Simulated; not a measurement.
# Liquid (K,Li)2CO3 at 1100 K (180 atoms): cheaper and dearer calculations compared

One fixed geometry of liquid (K,Li)2CO3 at 1100 K (180 atoms) is solved on a ladder of settings. A setting counts as converged where the r.m.s. difference of forces stays under 1 % of the r.m.s. force.

Program: an electronic-structure code. Level of theory: Kohn-Sham DFT, PBE, PAW (set soft_2), plane waves. Results are calculated unless marked as measured.

## Step 1: Set-up

The cell holds 180 atoms: 30 C, 90 O, 23 K and 37 Li. Its edges and angles: a = 13.844 Å, b = 13.844 Å, c = 13.844 Å, α = 90.0°, β = 90.0°, γ = 90.0°. 23 K+, 37 Li+, 30 CO3 2- placed at random, at 1.85 g/cm³; overlaps pushed apart, then 10 ps at 1500 K with harmonic planar carbonate ions with charges +1 on C and -1 on O; Joung-Cheatham ions (J. Phys. Chem. B 112, 9020 (2008)); charges of ions scaled by 0.8. Snapshot after 20 ps at 1100 K and fixed volume. The starting density is a measured one.

Limits known from the start: The network of bonds at the start is that of the classical potential that made the cell, and needn't be the one that DFT or experiment would give. The Brillouin zone is sampled at Γ only, in a cell whose shortest periodic width is 14 Å.

## Step 2: Plane-wave single point

This run is the reference for what follows, at a cutoff of 420 eV.

input.yaml reads:

```yaml
crystal:
  lattice:
    - [13.84441, 0.0, 0.0]
    - [0.0, 13.84441, 0.0]
    - [0.0, 0.0, 13.84441]
  atoms:
    - { symbol: C, position: [0.22429, 0.65114, 0.28939] }
    - { symbol: O, position: [0.30509, 0.65145, 0.24072] }
    - { symbol: O, position: [0.15008, 0.66155, 0.24308] }
    - { symbol: O, position: [0.23329, 0.66463, 0.37827] }
    - { symbol: C, position: [0.49254, 0.75237, 0.37646] }
    - { symbol: O, position: [0.50448, 0.83362, 0.40544] }
    - { symbol: O, position: [0.52635, 0.72136, 0.29263] }
    - { symbol: O, position: [0.4594, 0.68733, 0.44279] }
    - { symbol: C, position: [0.61111, 0.16346, 0.45903] }
    - { symbol: O, position: [0.68094, 0.22548, 0.48034] }
    - { symbol: O, position: [0.52165, 0.18716, 0.48964] }
    - { symbol: O, position: [0.6255, 0.10773, 0.38496] }
    - { symbol: C, position: [0.4599, 0.64159, 0.78991] }
    - { symbol: O, position: [0.43481, 0.5966, 0.85932] }
    - { symbol: O, position: [0.42033, 0.64451, 0.71264] }
    - { symbol: O, position: [0.51313, 0.70423, 0.8083] }
    - { symbol: C, position: [0.78002, 0.76752, 0.75225] }
    - { symbol: O, position: [0.70828, 0.83346, 0.76728] }
    - { symbol: O, position: [0.8062, 0.75449, 0.6721] }
    - { symbol: O, position: [0.81131, 0.71616, 0.82544] }
    - { symbol: C, position: [0.38452, 0.2584, 0.79802] }
    - { symbol: O, position: [0.44815, 0.21082, 0.76028] }
    - { symbol: O, position: [0.30573, 0.23278, 0.75711] }
    - { symbol: O, position: [0.37956, 0.32589, 0.84868] }
    - { symbol: C, position: [0.24675, 0.71997, 0.95178] }
    - { symbol: O, position: [0.16096, 0.70196, 0.95449] }
    - { symbol: O, position: [0.26974, 0.75016, 0.86356] }
    - { symbol: O, position: [0.3002, 0.68332, 0.00242] }
    - { symbol: C, position: [0.86387, 0.47449, 0.61632] }
    - { symbol: O, position: [0.95489, 0.4963, 0.62574] }
    - { symbol: O, position: [0.81568, 0.50604, 0.54255] }
    - { symbol: O, position: [0.8127, 0.41235, 0.66832] }
    [... 142 atom lines left out ...]
    - { symbol: Li, position: [0.04969, 0.57806, 0.9844] }
    - { symbol: Li, position: [0.73449, 0.41278, 0.78519] }
    - { symbol: Li, position: [0.15416, 0.5987, 0.60289] }
    - { symbol: Li, position: [0.24138, 0.34585, 0.80179] }
    - { symbol: Li, position: [0.33055, 0.05107, 0.05384] }
    - { symbol: Li, position: [0.42036, 0.73803, 0.91293] }
kpoints:
  mp_grid: { grid: [1, 1, 1] }
hamiltonian:
  xc: pbe
scf:
  occupations: { method: gaussian, width: 0.05 }
output:
  forces: true
  stress: true
  populations: true
  dos:
    method: { smearing: { sigma: 0.15 } }
    de: 0.1
    projected: { site_lists: { C: [C], K: [K], Li: [Li], O: [O] } }
  eigenvalues: true
  write_density: true
  write_potential: true
  volumetric_format: npy
  elf: true
```

The run is started by

```sh
dft run input.yaml --threads 8 --pin off --max-ram 15872MiB --backend cpu --events-out ev --progress --plain --runs-dir out
```

Numbers of over 12 decimals in the logs are rounded to 6 here.

The log of the run:

```text
Engine: dft, x86_64-unknown-linux-gnu
Pseudopotentials: kind: paw
Pseudopotential: C, paw, valence charge 4, recommended cutoff 420 eV (normal), C.paw
Pseudopotential: O, paw, valence charge 6, recommended cutoff 420 eV (normal), O.paw
Pseudopotential: K, paw, valence charge 9, recommended cutoff 420 eV (normal), K.paw
Pseudopotential: Li, paw, valence charge 3, recommended cutoff 420 eV (normal), Li.paw
Functional definition: PBE
  parameter kappa = 0.804
  parameter beta = 0.066725
  exchange = pbe_x(kappa = kappa, mu = beta*pi^2/3)
  correlation = pbe_c(beta = beta)
Crystal: 180 atoms, lattice volume = 2653.526 Å³
Basis set: ecut = 420 eV, 51867 PW (Γ), exchange–correlation on 192×192×192 points (8 copies of the dense FFT grid, shifted against one another)
Bands: 669, of which v1, the nominal top of the filled ones, is band 489 counted from 1 (488 counted from 0)
Symmetry: 1 space group operations
Space group: P1 (ITA 1), of the structure as read, at distance tolerance 1.4e-4 Å
k-points: 1
Non-local potential: C, projectors of the file, l = 0: 2, l = 1: 2, l = 2: 1
Non-local potential: O, projectors of the file, l = 0: 2, l = 1: 2, l = 2: 1
Non-local potential: K, projectors of the file, l = 0: 3, l = 1: 2, l = 2: 2
Non-local potential: Li, projectors of the file, l = 0: 3, l = 1: 2, l = 2: 1
PAW form: soft (Blöchl's): semilocal exchange-correlation on the pseudo side does not see the compensation charge
PAW one-centre angular grid: C, 110 points (default); XC on 64 Gauss nodes
PAW one-centre angular grid: O, 110 points (default); XC on 64 Gauss nodes
PAW one-centre angular grid: K, 110 points (default); XC on 64 Gauss nodes
PAW one-centre angular grid: Li, 110 points (default); XC on 64 Gauss nodes
Initial density: superposition of atomic densities (neutral atoms: chi_scale 0, normalization atom), corrected by the library's trained network
Initial wavefunctions: pseudopotential atomic-orbital guess
Functional: x = pbe(κ = 0.804, μ = 0.219515), c = pbe(β = 0.066725)
SCF iter   1: F=—  HF=-101601.651962 eV  |F-HF|=—  |Δ(HF+E_count)|=         —  Δρ=2.74e-3  dr2=3.69e-1  ethr=1.77e-3  ⟨swp⟩=6.0  Hψ=2898  notcnv=0  defer=96
preconditioner: auto → Resta (q_TF=auto, 2.310 Å⁻¹)  ε∞=2.9  [insulator: Δε(μ)=2.366 eV  Ē_g=15.336 eV  σ=0.050 eV  W_gap=1.00  n_scr=514 (ndim 8)  ℏωp=21.0 eV  f_vac=0.209  D(μ)=0.00/eV (n_scr^D=0)  ε∞_Penn≈2.9]
SCF iter   2: F=—  HF=-101601.601230 eV  |F-HF|=—  |Δ(HF+E_count)|=   5.07e-2  Δρ=1.41e-3  dr2=1.00e-1  ethr=3.77e-5  ⟨swp⟩=2.0  Hψ=1042  notcnv=0  defer=175
SCF iter   3: F=—  HF=-101601.603509 eV  |F-HF|=—  |Δ(HF+E_count)|=   2.28e-3  Δρ=7.99e-4  dr2=3.36e-2  ethr=1.03e-5  ⟨swp⟩=2.0  Hψ=892  notcnv=0  defer=175
SCF iter   4: F=—  HF=-101601.599295 eV  |F-HF|=—  |Δ(HF+E_count)|=   4.21e-3  Δρ=3.56e-4  dr2=4.42e-3  ethr=3.44e-6  ⟨swp⟩=2.0  Hψ=892  notcnv=0  defer=175
SCF iter   5: F=—  HF=-101601.599028 eV  |F-HF|=—  |Δ(HF+E_count)|=   2.67e-4  Δρ=1.74e-4  dr2=7.27e-4  ethr=4.52e-7  ⟨swp⟩=2.0  Hψ=1179  notcnv=0  defer=175
SCF iter   6: F=—  HF=-101601.599206 eV  |F-HF|=—  |Δ(HF+E_count)|=   1.79e-4  Δρ=6.98e-5  dr2=1.15e-4  ethr=7.43e-8  ⟨swp⟩=2.0  Hψ=920  notcnv=0  defer=175
SCF iter   7: F=—  HF=-101601.599236 eV  |F-HF|=—  |Δ(HF+E_count)|=   3.00e-5  Δρ=2.75e-5  dr2=1.93e-5  ethr=1.17e-8  ⟨swp⟩=2.0  Hψ=903  notcnv=0  defer=175
SCF iter   8: F=—  HF=-101601.603846 eV  |F-HF|=—  |Δ(HF+E_count)|=   4.61e-3  Δρ=1.06e-5  dr2=2.82e-6  ethr=1.97e-9  ⟨swp⟩=2.0  Hψ=983  notcnv=0  defer=175
SCF iter   9: F=—  HF=-101601.603848 eV  |F-HF|=—  |Δ(HF+E_count)|=   2.17e-6  Δρ=3.61e-6  dr2=3.64e-7  ethr=2.89e-10  ⟨swp⟩=2.0  Hψ=903  notcnv=0  defer=175
SCF iter  10: F=—  HF=-101601.603848 eV  |F-HF|=—  |Δ(HF+E_count)|=   2.75e-7  Δρ=2.24e-6  dr2=1.18e-7  ethr=1.02e-11  ⟨swp⟩=20.0  Hψ=5916  notcnv=0
SCF iter  11: F=-101601.603848 eV  HF=-101601.603848 eV  |F-HF|=7.33e-9  |Δ(HF+E_count)|=   4.18e-9  Δρ=6.17e-7  dr2=9.89e-9  ethr=1.02e-11  ⟨swp⟩=8.0  Hψ=3599  notcnv=0
SCF 1 converged in 11 iterations: F = -101601.603848 eV  dr2 = 9.89e-9
  greatest PAW one-centre occupation: 1.000 electrons in one spin orbital (limit 2), on the Li atom at site 158 (counted from 0), in its partial waves of l = 0
SCF converged after 11 iterations
Free energy (F): -101601.603848 eV
Harris-Foulkes:  -101601.603848 eV  (|F-HF|=7.33e-9)
Internal energy: -101601.603848 eV  (E = F + TS)
E sigma→0 (E₀):  -101601.603848 eV
Fermi energy:    4.152216 eV
--- Per-component energies (eV) ---
  E_band       = -9737.416983
  E_kinetic    = 25338.678275
  E_local      = -77676.192993  (includes V_loc(G=0)·N_el)
  E_nonlocal   = 4245.468994
  E_hartree    = 28772.970244
  E_xc         = -11604.704335
  E_vxc        = -14579.362320  (∫ρ·V_xc dr)
  E_paw        = -36016.631619  (= ΣΔE_a)
  E_vpaw       = -4612.173167  (= ΣTr[D̂ρ^β])
  E_aug_tail   = 0.225559  (compensation charges beyond the density's cutoff)
  E_ewald      = -34661.417974
  E_smearing   = -0.000000  (= −TS)
  E_closure    = 0.000000  (closes the sum)
  Σ components = -101601.603848   (vs F -101601.603848, Δ=0.00e0)
--- Forces (eV/Å), atoms counted from 1 ---
  atom   1  C      4.71655788     1.97431954     0.29701191
  atom   2  O      1.11380860    -1.06108059    -1.49408619
  atom   3  O     -5.23742198    -0.51425758    -1.88087202
  atom   4  O     -0.95669880     0.35779476     3.32112928
  atom   5  C      0.47854421    -4.56231334     0.71738561
  atom   6  O     -0.36471930     4.97291938     0.49026032
  atom   7  O     -1.39722152    -0.81185038     0.07570270
  atom   8  O      0.03726799     0.32479178    -1.82878213
  atom   9  C     -0.10870098     2.43991764    -3.00188723
  atom  10  O      0.33139467    -0.96192181     0.83414022
  atom  11  O      1.83843642    -0.71102141    -0.04456684
  atom  12  O     -0.73478149    -0.20331934     1.35399469
  atom  13  C     -2.51909984    -0.84137089    -0.15219510
  atom  14  O     -3.21716043    -6.47422137     6.39134845
[...]
atom 179  Li    -0.70195563     0.16193775    -0.23343283
  atom 180  Li    -0.20008294    -0.09192340    -0.07049466
  max |Σ_I F_I| component: 6.26e-5 eV/Å
--- Stress (GPa, compression-positive) ---
        6.309757       0.031834       1.096149
        0.031836       5.241341       1.166392
        1.096151       1.166390       4.619634
  P = ⅓ Tr σ = 5.3902 GPa (53.902 kbar)
--- Band table (eV) ---
  k-point 0: bands = ["-43.3684", "-43.0174", "-42.8404", "-42.8024", [... 653 levels ...], "11.2174", "11.2331", "11.2516", "11.2724", "11.3090", "11.3319", "11.3521", "11.3776", "11.4055", "11.4123", "11.4469", "11.4816"]
--- Löwdin populations: 180 sites ---
  site symbol       q [e]
     0      C      3.3223
     1      O      6.7234
     2      O      6.6188
[...]
179     Li      2.2221
  spilling = 0.009411 (of n_electrons = 978.000000)
```

The job ended after 35 s (8 threads of Intel Xeon Platinum 8259CL at 2.50GHz (Skylake/Cascade Lake), shared host; peak memory 4.5 GiB).

In the SCF lines HF is the Harris–Foulkes energy and dr2 the Hartree energy of the density residual, in eV; the loop may stop once dr2 is under the threshold and the program's other checks hold. Hψ counts applications of the Hamiltonian.

The run gave:

- free energy: -101601.6038 eV
- free energy per atom: -564.4534 eV/atom
- SCF cycles: 11
- pressure: 5.39 GPa
- r.m.s. force component: 2.494 eV/Å
- longest force: 14.15 eV/Å
- Fermi energy: 4.152 eV
- gap (highest filled to lowest empty level): 1.988 eV
- spilling of the projection: 0.009411

The r.m.s. force component of 2.5 eV/Å and the pressure of 5.4 GPa set the scale for the differences below.

## Step 3: Functional revPBE

This functional strengthens the gradient correction of exchange, which tends to weaken binding against PBE.

This step: Kohn-Sham DFT, revPBE, PAW (set soft_2), plane waves.

Edit input.yaml of step 2 so:

```diff
@@ -10,3 +10,3 @@
 hamiltonian:
-  xc: pbe
+  xc: revpbe
 scf:
@@ -22,5 +22 @@
   eigenvalues: true
-  write_density: true
-  write_potential: true
-  volumetric_format: npy
-  elf: true
```

The log of the run:

```text
[...]
Crystal: 180 atoms, lattice volume = 2653.526 Å³
Basis set: ecut = 420 eV, 51867 PW (Γ), exchange–correlation on 192×192×192 points (8 copies of the dense FFT grid, shifted against one another)
Bands: 669, of which v1, the nominal top of the filled ones, is band 489 counted from 1 (488 counted from 0)
Symmetry: 1 space group operations
[...]
k-points: 1
[...]
SCF iter   1: F=—  HF=-101838.668496 eV  |F-HF|=—  |Δ(HF+E_count)|=         —  Δρ=4.46e-3  dr2=7.92e-1  ethr=1.77e-3  ⟨swp⟩=6.0  Hψ=2901  notcnv=0  defer=104
[...]
SCF iter  10: F=—  HF=-101838.559924 eV  |F-HF|=—  |Δ(HF+E_count)|=   6.52e-7  Δρ=2.64e-6  dr2=1.67e-7  ethr=6.79e-11  ⟨swp⟩=3.0  Hψ=923  notcnv=0  defer=176
SCF iter  11: F=-101838.559924 eV  HF=-101838.559924 eV  |F-HF|=1.70e-8  |Δ(HF+E_count)|=   6.85e-8  Δρ=6.81e-7  dr2=1.31e-8  ethr=1.02e-11  ⟨swp⟩=15.0  Hψ=3924  notcnv=0
SCF 1 converged in 11 iterations: F = -101838.559924 eV  dr2 = 1.31e-8
[...]
SCF converged after 11 iterations
Free energy (F): -101838.559924 eV
[...]
Internal energy: -101838.559924 eV  (E = F + TS)
E sigma→0 (E₀):  -101838.559924 eV
Fermi energy:    4.423847 eV
[...]
Σ components = -101838.559924   (vs F -101838.559924, Δ=0.00e0)
--- Forces (eV/Å), atoms counted from 1 ---
  atom   1  C      4.75173758     1.93334573     0.30800727
  atom   2  O      1.22287728    -1.09567111    -1.61657779
  atom   3  O     -5.45039505    -0.43764300    -1.94413852
  atom   4  O     -0.95424608     0.34052900     3.50494747
[...]
atom 180  Li    -0.20021645    -0.04916262    -0.03671598
  max |Σ_I F_I| component: 7.69e-5 eV/Å
--- Stress (GPa, compression-positive) ---
        8.268986       0.032302       1.146470
        0.032305       7.164198       1.202566
        1.146472       1.202564       6.569573
  P = ⅓ Tr σ = 7.3343 GPa (73.343 kbar)
--- Band table (eV) ---
[...]
--- Löwdin populations: 180 sites ---
  site symbol       q [e]
     0      C      3.3184
     1      O      6.7307
     2      O      6.6260
[...]
179     Li      2.2154
  spilling = 0.009223 (of n_electrons = 978.000000)
```

Run time: 33 s. Hardware: 8 threads; peak memory 4.5 GiB; 3.9 min of CPU time.

Forces differ from the reference by 86 meV/Å r.m.s., 3.4 % of their size; the pressure by +1.9 GPa and the gap by +0.20 eV.

## Step 4: Cutoff 250 eV

The basis is cut, and this run measures the price in accuracy. It goes from 420 to 250 eV.

This step: Kohn-Sham DFT, PBE, PAW (set soft_2), plane waves.

Edit input.yaml of step 3 so:

```diff
@@ -10,3 +10,3 @@
 hamiltonian:
-  xc: revpbe
+  xc: pbe
 scf:
@@ -22 +22,3 @@
   eigenvalues: true
+basis:
+  ecutwfc: "250 eV"
```

The log of the run:

```text
Warning: basis.ecutwfc = 250 eV is below the records' recommended 420 eV, and the density's cutoff is lower with it unless basis.ecutrho_ratio is high enough to keep the records' density cutoff: compare with a run at a higher cutoff
[...]
Crystal: 180 atoms, lattice volume = 2653.526 Å³
Basis set: ecut = 250 eV, 23847 PW (Γ), exchange–correlation on 144×144×144 points (8 copies of the dense FFT grid, shifted against one another)
Bands: 669, of which v1, the nominal top of the filled ones, is band 489 counted from 1 (488 counted from 0)
Symmetry: 1 space group operations
[...]
k-points: 1
[...]
SCF iter   1: F=—  HF=-101412.077774 eV  |F-HF|=—  |Δ(HF+E_count)|=         —  Δρ=4.42e-2  dr2=1.54e1  ethr=1.77e-3  ⟨swp⟩=6.0  Hψ=2864  notcnv=0  defer=79
[...]
SCF iter  12: F=-101408.417899 eV  HF=-101408.417899 eV  |F-HF|=4.54e-9  |Δ(HF+E_count)|=   1.72e-8  Δρ=8.73e-7  dr2=1.59e-8  ethr=1.02e-11  ⟨swp⟩=15.0  Hψ=3767  notcnv=0
SCF 1 converged in 12 iterations: F = -101408.417899 eV  dr2 = 1.59e-8
[...]
SCF converged after 12 iterations
Free energy (F): -101408.417899 eV
[...]
Internal energy: -101408.417899 eV  (E = F + TS)
E sigma→0 (E₀):  -101408.417899 eV
Fermi energy:    4.135874 eV
[...]
--- Forces (eV/Å), atoms counted from 1 ---
  atom   1  C      3.99250500     1.91220394     0.37368968
  atom   2  O      1.39573743    -1.05099218    -1.57377099
  atom   3  O     -4.76009358    -0.54980575    -1.71594775
  atom   4  O     -0.96221818     0.41759833     3.18278911
  atom   5  C      0.51220132    -3.47946190     0.85461160
  atom   6  O     -0.34957078     4.41207600     0.39952915
  atom   7  O     -1.14260434    -0.95820742    -0.44174532
  atom   8  O     -0.18507127    -0.00171499    -1.22345165
  atom   9  C      0.01468484     2.06338644    -2.91876678
  atom  10  O      0.75250215    -0.57627097     0.95235154
  atom  11  O      1.14508234    -0.31162298     0.22673128
  atom  12  O     -0.56677366    -0.47787013     0.91811870
  atom  13  C     -2.29322331    -0.53305499     0.01224055
  atom  14  O     -3.14775446    -6.17482793     5.87403131
[...]
atom 179  Li    -0.71959789     0.07883131    -0.30510464
  atom 180  Li    -0.10095837    -0.08518503    -0.09663173
  max |Σ_I F_I| component: 9.14e-4 eV/Å
--- Stress (GPa, compression-positive) ---
        6.194591       0.026439       0.992067
        0.026441       5.123420       0.989594
        0.992068       0.989592       4.744305
  P = ⅓ Tr σ = 5.3541 GPa (53.541 kbar)
--- Band table (eV) ---
[...]
--- Löwdin populations: 180 sites ---
  site symbol       q [e]
     0      C      3.2866
     1      O      6.7486
     2      O      6.6419
[...]
179     Li      2.2164
  spilling = 0.008714 (of n_electrons = 978.000000)
```

Run time: 20 s. Hardware: 8 threads; peak memory 2.4 GiB; 2.4 min of CPU time.

The program notes that the cutoff lies under the one recommended for these potentials.

Forces differ from the reference by 291 meV/Å r.m.s., 12 % of their size, far over a tolerance of 1 %; the energy by +1073 meV/atom, the pressure by -0.036 GPa and the gap by -0.051 eV. The setting is coarser than the default on purpose.

## Step 5: Accuracy high

The program's preset is set to high. The cutoff stays at 420 eV, so this doesn't test the plane-wave basis.

Edit input.yaml of step 4 so:

```diff
@@ -22,3 +22,2 @@
   eigenvalues: true
-basis:
-  ecutwfc: "250 eV"
+accuracy: high
```

The log of the run:

```text
[...]
Crystal: 180 atoms, lattice volume = 2653.526 Å³
Basis set: ecut = 420 eV, 51867 PW (Γ), exchange–correlation on 216×216×216 points (8 copies of the dense FFT grid, shifted against one another)
Bands: 669, of which v1, the nominal top of the filled ones, is band 489 counted from 1 (488 counted from 0)
Symmetry: 1 space group operations
[...]
k-points: 1
[...]
SCF iter   1: F=—  HF=-101601.652276 eV  |F-HF|=—  |Δ(HF+E_count)|=         —  Δρ=2.74e-3  dr2=3.69e-1  ethr=1.77e-3  ⟨swp⟩=6.0  Hψ=2898  notcnv=0  defer=96
[...]
SCF iter  12: F=—  HF=-101601.603848 eV  |F-HF|=—  |Δ(HF+E_count)|=   7.87e-9  Δρ=3.08e-7  dr2=2.39e-9  ethr=1.00e-12  ⟨swp⟩=4.0  Hψ=2009  notcnv=0
SCF iter  13: F=-101601.603848 eV  HF=-101601.603848 eV  |F-HF|=7.28e-11  |Δ(HF+E_count)|=   1.24e-9  Δρ=1.33e-7  dr2=4.33e-10  ethr=1.00e-12  ⟨swp⟩=4.0  Hψ=1856  notcnv=0
SCF 1 converged in 13 iterations: F = -101601.603848 eV  dr2 = 4.33e-10
[...]
SCF converged after 13 iterations
Free energy (F): -101601.603848 eV
[...]
Internal energy: -101601.603848 eV  (E = F + TS)
E sigma→0 (E₀):  -101601.603848 eV
Fermi energy:    4.152218 eV
[...]
Σ components = -101601.603848   (vs F -101601.603848, Δ=0.00e0)
--- Forces (eV/Å), atoms counted from 1 ---
  atom   1  C      4.71654500     1.97431725     0.29701455
  atom   2  O      1.11381399    -1.06108070    -1.49408754
  atom   3  O     -5.23742118    -0.51425843    -1.88086946
  atom   4  O     -0.95669625     0.35779504     3.32112747
[...]
atom 180  Li    -0.20008383    -0.09192658    -0.07050263
  max |Σ_I F_I| component: 1.71e-5 eV/Å
--- Stress (GPa, compression-positive) ---
        6.309753       0.031834       1.096149
        0.031836       5.241339       1.166390
        1.096151       1.166388       4.619630
  P = ⅓ Tr σ = 5.3902 GPa (53.902 kbar)
--- Band table (eV) ---
[...]
--- Löwdin populations: 180 sites ---
  site symbol       q [e]
     0      C      3.3223
     1      O      6.7234
     2      O      6.6188
[...]
179     Li      2.2222
  spilling = 0.009411 (of n_electrons = 978.000000)
```

The job ended after 37 s (8 threads; peak memory 4.8 GiB; 4.5 min of CPU time).

Forces differ from the reference by 0.004 meV/Å r.m.s., 2.0e-4 % of their size, well within a tolerance of 1 %.

(Continued in part 2 of 2.)

[Logs are printed without paths, hosts, clocks, repeated set-up lines and the standing remarks that a program may print on its own settings, such as how far it seeks lower states.]

[Hosts, paths, dates, database ids (printed as entryN), source tags and the programs' standing remarks are cut or masked in the printed files.]
